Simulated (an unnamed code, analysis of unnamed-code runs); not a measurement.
# ZnF2(100): segregation of V_F, part 2 of 2

Question: does neutral V_F prefer the (100) surface of ZnF2 or the inside, and by how much? The same defect is put at one site in each of several layers from the top towards the middle of one slab. Model: a cell of 72 host atoms with 1 F taken out.

unnamed code; plane-wave PAW DFT, PBEsol; a slab with vacuum, neutral defects.

So far. Step 2 (The clean slab): On a dense mesh the slab's energy differs by 3 meV an atom, so the sampling is kept; the layers are compared at one sampling, where most of this error should cancel, which was not tested. Step 3 (Does the supercell reconstruct?): Atoms end at most 0.01 Å from the small cell's positions, so the small cell's structure is at least a local minimum.

## Step 5: Energies and states

Level of this step: plane-wave PAW DFT, PBEsol, periodic cell with vacuum; single point of a neutral defect in a slab on the structure relaxed with PBEsol; PAW set soft_1 (unnamed code).

Single points on the relaxed structures give the energies, all at one sampling, and show where the defect's states lie.

layer1_M1.point.pbesol/input.yaml

```yaml
crystal:
  lattice:
    - [0.0, 9.39867, 0.0]
    - [-9.405888, 0.0, 0.0]
    - [0.0, 0.0, 22.0]
  atoms:
    - { symbol: Zn, position: [0.16728892, 0.24650202, 0.33605097] }
    - { symbol: Zn, position: [0.33291121, -0.00060905, 0.44098197] }
[... 6 atom lines left out ...]
    - { symbol: F, position: [0.33616115, 0.34566962, 0.59507006] }
    - { symbol: F, position: [0.1705339, 0.42746389, 0.70897701] }
[... 5 atom lines left out ...]
    - { symbol: Zn, position: [0.31384402, 0.49611995, 0.65514036] }
[... 16 atom lines left out ...]
    - { symbol: F, position: [0.66577023, 0.34563322, 0.59506435] }
[... 5 atom lines left out ...]
    - { symbol: Zn, position: [0.68832359, 0.49599015, 0.65513889] }
[... 7 atom lines left out ...]
    - { symbol: F, position: [0.50109529, 0.5705971, 0.66279278] }
[... 23 atom lines left out ...]
    - { symbol: F, position: [0.84699855, 0.61252946, 0.62417056] }
basis:
  ecutwfc: 420
  xc_grid: 2
hamiltonian:
  xc: pbesol
  pseudopotentials: { kind: paw, paw: { folder: soft_1 }, xc_functional: pbe }
kpoints:
  mp_grid: { grid: [1, 1, 1] }
magnetization:
  spin_polarized: true
  initial_magnetization: 1
  spin_locking: { lock_magnetization: hard }
scf:
  occupations: { method: fermi_dirac, width: 0.01 }
  max_iter: 80
output:
  forces: true
  eigenvalues: true
  eigenstates: { localisation: true }
  populations: true
checkpoint:
  write: "../layer1_M1.point.pbesol.run"
  compress: false
  write_wavefunctions: false
  write_every: 100000
```

Run with:

```sh
> dft run input.yaml --threads 32 --pin off --max-ram 84787MiB --backend cuda --events-out ev --progress --plain --runs-dir out --max-vram 78GiB
```

The log of the run:

```text
[...]
Crystal: 71 atoms, lattice volume = 1944.862 Å³
Basis set: ecut = 420 eV, 37993 PW (Γ), exchange–correlation on 128×128×300 points (8 copies of the dense FFT grid, shifted against one another)
Bands: 380, of which v1, the nominal top of the filled ones, is band 309 counted from 1 (308 counted from 0)
[...]
k-points: 1
[...]
spin=Collinear: Resta preconditioning applied to the charge; magnetization (m = ρ↑ − ρ↓) channel mixes plain (no charge-response kernel on spin).
SCF iter   2: F=—  HF=-116391.702030 eV  |F-HF|=—  |Δ(HF+E_count)|=    2.40e1  Δρ=1.53e-2 (↑1.44e-2 ↓1.53e-2)  dr2=1.79e1  dr2_m=7.69e-3  M=1.000 μB ∫|m|=1.006 μB  β_m=0.39  ethr=3.10e-3  ⟨swp⟩=3.0  H [...]
[...]
SCF iter   6: F=—  HF=-116386.262298 eV  |F-HF|=—  |Δ(HF+E_count)|=   7.52e-3  Δρ=1.48e-4 (↑1.48e-4 ↓1.43e-4)  dr2=1.57e-3  dr2_m=3.07e-6  M=1.000 μB ∫|m|=1.050 μB  β_m=0.77  ethr=1.37e-6  ⟨swp⟩=2.0   [...]
[...]
SCF iter   9: F=—  HF=-116386.263976 eV  |F-HF|=—  |Δ(HF+E_count)|=   3.94e-3  Δρ=6.74e-6 (↑6.74e-6 ↓6.44e-6)  dr2=3.26e-6  dr2_m=2.11e-8  M=1.000 μB ∫|m|=1.050 μB  β_m=0.67  ethr=4.24e-9  ⟨swp⟩=2.0   [...]
[...]
SCF 1 converged in 11 iterations: F = -116386.263977 eV  dr2 = 3.29e-8
[...]
SCF converged after 11 iterations
[...]
--- Löwdin populations: 71 sites ---
[...]
spilling = 0.004951 (of n_electrons = 617.000000)
[...]
```

Run time: 2 s. Hardware: 1 × NVIDIA GB200 with 32 threads of Arm Neoverse V2, shared host; peak memory 1.4 GiB; 12 s of CPU time.

States next to the filling edge at the first k-point, on the run's own zero (eigenstates.tsv). The participation number counts the atoms that a state is spread over, of 71; bands count from 0.

```
spin  band  energy (eV)  occupation  participation  largest share on  share
down   302       -3.507        1.00           24.1               F66   0.10
down   303       -3.453        1.00           33.4               F19   0.06
down   304       -3.447        1.00           27.3               F54   0.09
down   305       -3.339        1.00            8.6               F22   0.14
down   306       -3.251        1.00            8.9               F19   0.14
down   307       -3.226        1.00            8.8               F54   0.14
down   308        0.123        0.00           55.5              Zn16   0.04
down   309        1.036        0.00           44.5              Zn16   0.05
down   310        1.967        0.00           22.5              Zn16   0.09
down   311        2.264        0.00           35.1              Zn38   0.09
down   312        2.410        0.00           30.1              Zn60   0.08
  up   303       -3.458        1.00           33.3               F19   0.06
  up   304       -3.453        1.00           26.9               F54   0.09
  up   305       -3.344        1.00            8.6               F22   0.14
  up   306       -3.253        1.00            8.9               F19   0.14
  up   307       -3.228        1.00            8.8               F54   0.14
  up   308        0.064        1.00           53.2              Zn16   0.04
  up   309        0.994        0.00           43.8              Zn16   0.05
  up   310        1.905        0.00           22.8              Zn16   0.09
  up   311        2.219        0.00           33.3              Zn38   0.10
  up   312        2.381        0.00           28.8              Zn60   0.08
  up   313        2.613        0.00           31.8              Zn16   0.09
```

Under PBEsol, periodic cell with vacuum at the zone centre alone, the highest filled state is spin up, spread over 53 of 71 atoms, and the lowest empty one, 0.06 eV above it, is spin down, spread over 55 of 71 atoms.

The atoms' spheres hold 0.26 of the 1 μB, none over 0.02 μB.

Against the clean slab and F (F2 molecule):

```
layer  depth (Å)  total moment (μB)  formation energy (eV)  against the deepest layer (eV)
    1       0.00                  1                   4.41                           -0.49
    2       1.83                  1                   4.41                           -0.49
    3       4.25                  1                   4.90                            0.00
```

## Step 6: Results

- highest less deepest of the layers obtained (PBEsol): -0.49 eV
- layer of the lowest energy (PBEsol), structures unlike: 1

In words: Under PBEsol V_F is 0.49 eV lower in layer 1 than in layer 3, 4.2 Å down. But host atoms moved by over 1.2 Å in layer 2 at 1 μB (1.5 Å): the surface or the defect's shell rebuilt itself there, so the layers are not compared like for like and these differences are no segregation energies. The clean slab's gap at this sampling is 3.65 eV. Limits: neutral states alone; one site a layer, which need not be the same crystallographic site in every layer, at most four layers; one defect on one side of the slab, 9.4 Å from its images and with no dipole correction; the deepest layer of so thin a slab is not yet bulk, and the thickness was not varied; the in-plane lattice is the database's, not relaxed here; no adsorbates, no temperature.

[Logs are printed without paths, hosts, clocks, repeated set-up lines and the standing remarks that a program may print on its own settings, such as how far it seeks lower states.]

[Hosts, paths, dates, database ids (printed as entryN), source tags and the programs' standing remarks are cut or masked in the printed files.]

[Maps of the electrostatic potential energy from the unnamed code leave out the sawtooth potential of an applied field or a dipole correction, so their vacuum need not be flat.]
